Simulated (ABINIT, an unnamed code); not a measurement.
**Quasiparticle gap of KRb2InF6 (Fm-3m) in ABINIT**

How does a plane-wave GW calculation on KRb2InF6 (Fm-3m) run from the first input to the gap?

Calculated with ABINIT 10.8.3; LDA and many-body steps on it, plane waves.

## Step 1: The structure

Symmetry: Fm-3m, No. 225, cubic system. The conventional cell has a = 9.091 Å, b = 9.091 Å, c = 9.091 Å, α = 90.00°, β = 90.00°, γ = 90.00°. K has 6 F at 2.47 Å nearest. Rb has 12 F at 3.22 Å nearest. Nearest to In lie 6 F at 2.07 Å. F has 1 In at 2.07 Å and 1 K at 2.47 Å and 4 Rb at 3.22 Å nearest. Farther neighbours and most contacts between anions are not listed.

The cell and positions come from the Crystallography Open Database and are kept as given unless a step says otherwise.

## Step 2: Ground state

This step: ABINIT 10.8.3; DFT, LDA, plane waves, norm-conserving pseudopotentials.

The ground-state density comes first.

Input file run.abi:

```
acell 3*1.0 Angstrom
rprim 
  -0.000000000000 4.545515000000 4.545515000000
  4.545515000000 -0.000000000000 4.545515000000
  4.545515000000 4.545515000000 -0.000000000000
ntypat 4
znucl 19 37 49 9
natom 10
typat 1 2 2 3 4 4 4 4 4 4
xred 
  0.500000000000 0.500000000000 0.500000000000
  0.250000000000 0.250000000000 0.250000000000
  0.750000000000 0.750000000000 0.750000000000
  0.000000000000 -0.000000000000 -0.000000000000
  0.228000000000 0.228000000000 0.772000000000
  0.772000000000 0.772000000000 0.228000000000
  0.772000000000 0.228000000000 0.228000000000
  0.228000000000 0.772000000000 0.772000000000
  0.228000000000 0.772000000000 0.228000000000
  0.772000000000 0.228000000000 0.772000000000
pp_dirpath "pseudos"
pseudos "K.upf, Rb.upf, In.upf, F.upf"
ecut 36
ngkpt 4 4 4
nshiftk 1
shiftk 0 0 0
kptopt 1
chksymbreak 0
nband 54
occopt 1
tolvrs 1e-10
nstep 60
prtwf 0
optforces 0
optstress 0
indata_prefix "in"
outdata_prefix "out"
tmpdata_prefix "tmp"
```

Started as:

```sh
$ OMP_NUM_THREADS=1 mpirun -n 8 abinit run.abi > log
```

Numbers of over 12 decimals in the logs are rounded to 6 here.

The program printed:

```text
.Version 10.8.3 of ABINIT. v10.8.2 released Aug 2026.

 Symmetries : space group Fm -3 m (#225); Bravais cF (face-center cubic)
================================================================================
 Values of the parameters that define the memory need of the present run
     intxc =       0    ionmov =       0      iscf =       7    lmnmax =       6
     lnmax =       6     mgfft =      72  mpssoang =       3    mqgrid =    3001
     natom =      10  nloc_mem =       1    nspden =       1   nspinor =       1
    nsppol =       1      nsym =      48    n1xccc =    2501    ntypat =       4
    occopt =       1   xclevel =       1
-    mband =          54        mffmem =           1         mkmem =           1
       mpw =       13116          nfft =      373248          nkpt =           8
================================================================================
  Rough estimation (10% accuracy) of disk space for files :
================================================================================

--------------------------------------------------------------------------------
------------- Echo of variables that govern the present computation ------------
--------------------------------------------------------------------------------
 -outvars: echo values of preprocessed input variables --------
            acell      1.8897261259E+00  1.8897261259E+00  1.8897261259E+00 Bohr

      chksymbreak           0
             ecut      3.60000000E+01 Hartree
-          fftalg         312

              ixc       -1012
              kpt      0.00000000E+00  0.00000000E+00  0.00000000E+00
                       2.50000000E-01  0.00000000E+00  0.00000000E+00
                       5.00000000E-01  0.00000000E+00  0.00000000E+00
                       2.50000000E-01  2.50000000E-01  0.00000000E+00
                       5.00000000E-01  2.50000000E-01  0.00000000E+00
                      -2.50000000E-01  2.50000000E-01  0.00000000E+00
                       5.00000000E-01  5.00000000E-01  0.00000000E+00
                      -2.50000000E-01  5.00000000E-01  2.50000000E-01
         kptrlatt        4    0    0      0    4    0      0    0    4
          kptrlen      4.85911247E+01
P           mkmem           1
            natom          10
            nband          54
            ngfft          72      72      72
             nkpt           8
            nstep          60
             nsym          48
           ntypat           4
              occ      2.000000  2.000000  2.000000  2.000000  2.000000  2.000000
                       2.000000  2.000000  2.000000  2.000000  2.000000  2.000000
                       2.000000  2.000000  2.000000  2.000000  2.000000  2.000000
                       2.000000  2.000000  2.000000  2.000000  2.000000  2.000000
                       2.000000  2.000000  2.000000  2.000000  2.000000  2.000000
                       2.000000  2.000000  2.000000  2.000000  2.000000  2.000000
                       2.000000  2.000000  2.000000  2.000000  2.000000  2.000000
                       2.000000  2.000000  2.000000  0.000000  0.000000  0.000000
                       0.000000  0.000000  0.000000  0.000000  0.000000  0.000000
        optforces           0
        optstress           0
            prtwf           0
            rprim     -0.0000000000E+00  4.5455150000E+00  4.5455150000E+00
                       4.5455150000E+00 -0.0000000000E+00  4.5455150000E+00
                       4.5455150000E+00  4.5455150000E+00 -0.0000000000E+00
          spgroup         225

           tolvrs      1.00000000E-10

             xred      5.0000000000E-01  5.0000000000E-01  5.0000000000E-01
                       2.5000000000E-01  2.5000000000E-01  2.5000000000E-01
[...]
znucl       19.00000   37.00000   49.00000    9.00000

================================================================================

 chkinp: Checking input parameters for consistency.

================================================================================
== DATASET  1 ==================================================================
-   mpi_nproc: 8, omp_nthreads: 1 (-1 if OMP is not activated)

--- !DatasetInfo
iteration_state: {dtset: 1, }
dimensions: {natom: 10, nkpt: 8, mband: 54, nsppol: 1, nspinor: 1, nspden: 1, mpw: 13116, }
cutoff_energies: {ecut:  36.0, pawecutdg:  -1.0, }
electrons: {nelect:   9.00000000E+01, charge:   0.00000000E+00, occopt:   1.00000000E+00, tsmear:   1.00000000E-02, }

 Real(R)+Recip(G) space primitive vectors, cartesian coordinates (Bohr,Bohr^-1):
 R(1)=  0.0000000  8.5897785  8.5897785  G(1)= -0.0582087  0.0582087  0.0582087
 R(2)=  8.5897785  0.0000000  8.5897785  G(2)=  0.0582087 -0.0582087  0.0582087
 R(3)=  8.5897785  8.5897785  0.0000000  G(3)=  0.0582087  0.0582087 -0.0582087
 Unit cell volume ucvol=  1.2675815E+03 bohr^3
 Angles (23,13,12)=  6.00000000E+01  6.00000000E+01  6.00000000E+01 degrees

 getcut: wavevector=  0.0000  0.0000  0.0000  ngfft=  72  72  72
         ecut(hartree)=     36.000   => boxcut(ratio)=   2.19442

--- Pseudopotential description ------------------------------------------------
- K Generated using ONCVPSP code by D. R. Hamann
- 19.00000   9.00000  180309                  znucl, zion, pspdat
12 -1012 2 -1 2170                            pspcod,pspxc,lmax,lloc,mmax
     nproj     2     2     2
[...]
2   -2.364936
 pspatm: atomic psp has been read  and splines computed

   1.26618342E+04                                ecore*ucvol(ha*bohr**3)
--------------------------------------------------------------------------------

_setup2: Arith. and geom. avg. npw (full set) are   13083.453   13083.446

================================================================================

--- !BeginCycle
iteration_state: {dtset: 1, }
solver: {iscf: 7, nstep: 60, nline: 4, wfoptalg: 0, }
tolerances: {tolvrs: 1.00E-10, }

     iter   Etot(hartree)      deltaE(h)  residm     vres2
 ETOT  1  -429.69648382220    -4.297E+02 2.699E-01 2.787E+03
 ETOT  2  -431.23216930749    -1.536E+00 1.240E-02 1.421E+03
 ETOT  3  -431.42082669021    -1.887E-01 5.865E-03 2.542E+02
 ETOT  4  -431.43193900091    -1.111E-02 3.505E-03 1.360E+02
 ETOT  5  -431.43456763826    -2.629E-03 2.099E-03 3.283E+01
 ETOT  6  -431.43726668258    -2.699E-03 1.713E-03 3.760E-01
 ETOT  7  -431.43729001825    -2.334E-05 8.563E-04 5.285E-02
 ETOT  8  -431.43729088000    -8.618E-07 6.436E-04 1.056E-02
 ETOT  9  -431.43729116527    -2.853E-07 2.914E-04 1.852E-03
 ETOT 10  -431.43729127124    -1.060E-07 2.076E-04 1.074E-05
 ETOT 11  -431.43729127243    -1.189E-09 8.954E-05 9.902E-07
 ETOT 12  -431.43729127259    -1.601E-10 6.277E-05 5.654E-09
 ETOT 13  -431.43729127260    -1.245E-11 2.661E-05 7.137E-10
 ETOT 14  -431.43729127259     6.708E-12 2.813E-05 1.222E-11

 At SCF step   14       vres2   =  1.22E-11 < tolvrs=  1.00E-10 =>converged.

--- !ResultsGS
iteration_state: {dtset: 1, }
comment   : Summary of ground state results
lattice_vectors:
- [ -0.0000000,   8.5897785,   8.5897785, ]
- [  8.5897785,  -0.0000000,   8.5897785, ]
- [  8.5897785,   8.5897785,  -0.0000000, ]
lattice_lengths: [  12.14778,   12.14778,   12.14778, ]
lattice_angles: [ 60.000,  60.000,  60.000, ] # degrees, (23, 13, 12)
lattice_volume:   1.2675815E+03
convergence: {deltae:  6.708E-12, res2:  1.222E-11, residm:  2.813E-05, diffor:  0.000E+00, }
etotal    :  -4.31437291E+02
entropy   :   0.00000000E+00
fermie    :  -5.28883604E-02
cartesian_stress_tensor: null
pressure_GPa: null
xred      :
- [  5.0000E-01,   5.0000E-01,   5.0000E-01,  K]
- [  2.5000E-01,   2.5000E-01,   2.5000E-01, Rb]
- [  7.5000E-01,   7.5000E-01,   7.5000E-01, Rb]
- [  0.0000E+00,   0.0000E+00,   0.0000E+00, In]
- [  2.2800E-01,   2.2800E-01,   7.7200E-01,  F]
- [  7.7200E-01,   7.7200E-01,   2.2800E-01,  F]
- [  7.7200E-01,   2.2800E-01,   2.2800E-01,  F]
- [  2.2800E-01,   7.7200E-01,   7.7200E-01,  F]
- [  2.2800E-01,   7.7200E-01,   2.2800E-01,  F]
- [  7.7200E-01,   2.2800E-01,   7.7200E-01,  F]
cartesian_forces: null
force_length_stats: {min: null, max: null, mean: null, }

 Integrated electronic density in atomic spheres:
 ------------------------------------------------
 Atom  Sphere_radius  Integrated_density
[...]
================================================================================

 ----iterations are completed or convergence reached----

 Mean square residual over all n,k,spin=   28.404E-08; max=  28.125E-06
 reduced coordinates (array xred) for   10 atoms
[...]
0.772000000000      0.772000000000      0.228000000000
       0.772000000000      0.228000000000      0.228000000000
       0.228000000000      0.772000000000      0.772000000000
       0.228000000000      0.772000000000      0.228000000000
       0.772000000000      0.228000000000      0.772000000000
 rms dE/dt=  0.0000E+00; max dE/dt=  0.0000E+00; dE/dt below (all hartree)
    1       0.000000000000      0.000000000000      0.000000000000
    2       0.000000000000      0.000000000000      0.000000000000
    3       0.000000000000      0.000000000000      0.000000000000
    4       0.000000000000      0.000000000000      0.000000000000
    5       0.000000000000      0.000000000000      0.000000000000
    6       0.000000000000      0.000000000000      0.000000000000
    7       0.000000000000      0.000000000000      0.000000000000
    8       0.000000000000      0.000000000000      0.000000000000
    9       0.000000000000      0.000000000000      0.000000000000
   10       0.000000000000      0.000000000000      0.000000000000

 cartesian coordinates (angstrom) at end:
[...]
6      4.545515     4.545515     7.018275
    7      2.072755     4.545515     4.545515
    8      7.018275     4.545515     4.545515
    9      4.545515     2.072755     4.545515
   10      4.545515     7.018275     4.545515
 length scales=  1.889726125908  1.889726125908  1.889726125908 bohr
              =  1.000000000000  1.000000000000  1.000000000000 angstroms
 prteigrs : about to open file out_EIG
 Fermi (or HOMO) energy (hartree) =  -0.05289   Average Vxc (hartree)=  -0.34654
 Eigenvalues (hartree) for nkpt=   8  k points:
 kpt#   1, nband= 54, wtk=  0.01563, kpt=  0.0000  0.0000  0.0000 (reduced coord)
  -4.12110   -2.60048   -2.60048   -2.60048   -0.95618   -0.89208   -0.89114   -0.75910
  -0.75078   -0.75078   -0.74916   -0.74916   -0.74916   -0.42823   -0.42823   -0.42823
  -0.42472   -0.42472   -0.36171   -0.36171   -0.36171   -0.31108   -0.31108   -0.31108
  -0.30572   -0.30572   -0.30572   -0.19115   -0.11716   -0.11716   -0.11716   -0.08804
  -0.08804   -0.08804   -0.07189   -0.07189   -0.07189   -0.06852   -0.06852   -0.06852
  -0.06406   -0.06406   -0.05628   -0.05628   -0.05628    0.14064    0.27227    0.27227
   0.28121    0.28121    0.28121    0.28376    0.33314    0.33314
 prteigrs : prtvol=0 or 1, do not print more k-points.

--- !EnergyTerms
iteration_state     : {dtset: 1, }
comment             : Components of total free energy in Hartree
kinetic             :  1.89552016478293E+02
hartree             :  1.63001696959061E+02
xc                  : -8.07119330031184E+01
Ewald energy        : -2.22745276665926E+02
psp_core            :  9.98897068491031E+00
local_psp           : -4.58841206219886E+02
non_local_psp       : -3.16815595059261E+01
total_energy        : -4.31437291272591E+02
total_energy_eV     : -1.17400067737383E+04
band_energy         : -5.15883471535345E+01

== END DATASET(S) ==============================================================
================================================================================

 -outvars: echo values of variables after computation  --------
           etotal     -4.3143729127E+02
            nband          54
             nkpt           8
          spgroup         225
 [... the other variables as echoed above ...]

 Calculation completed.
```

Run time: 76 s. Hardware: 8 MPI ranks of Intel Xeon 6975P-C (Granite Rapids), shared host; peak memory 1.3 GiB; 10 min of CPU time.

Numbers from this step:

* total energy: -11740.0068 eV
* gap: 5.266 eV
* k of the valence top: 0.5, 0, 0
* k of the conduction bottom: 0, 0, 0
* least direct gap: 5.358 eV

The gap is indirect, with the least direct gap 0.09 eV higher.

(Part 1 of 3 ends here.)

[Paths, hosts, dates, memory and timing lines, banners, echoed tables and standing remarks are left out of the program output.]

[Logs are printed without paths, hosts, clocks, repeated set-up lines and the standing remarks that a program may print on its own settings, such as how far it seeks lower states.]

[Runs of the session that timed out or met a known fault of the program may be left out.]

[Hosts, paths, dates, database ids (printed as entryN), source tags and the programs' standing remarks are cut or masked in the printed files.]

[G0W0 gaps are taken among the corrected bands and points alone; a level outside them can change the order at an edge.]

[Where the unnamed code stands beside ABINIT at settings called matched, ABINIT's density can come from a denser mesh and the files from another edition; pairs whose starting gaps differed by over 0.03 eV were left out, so agreement reads better than it is.]
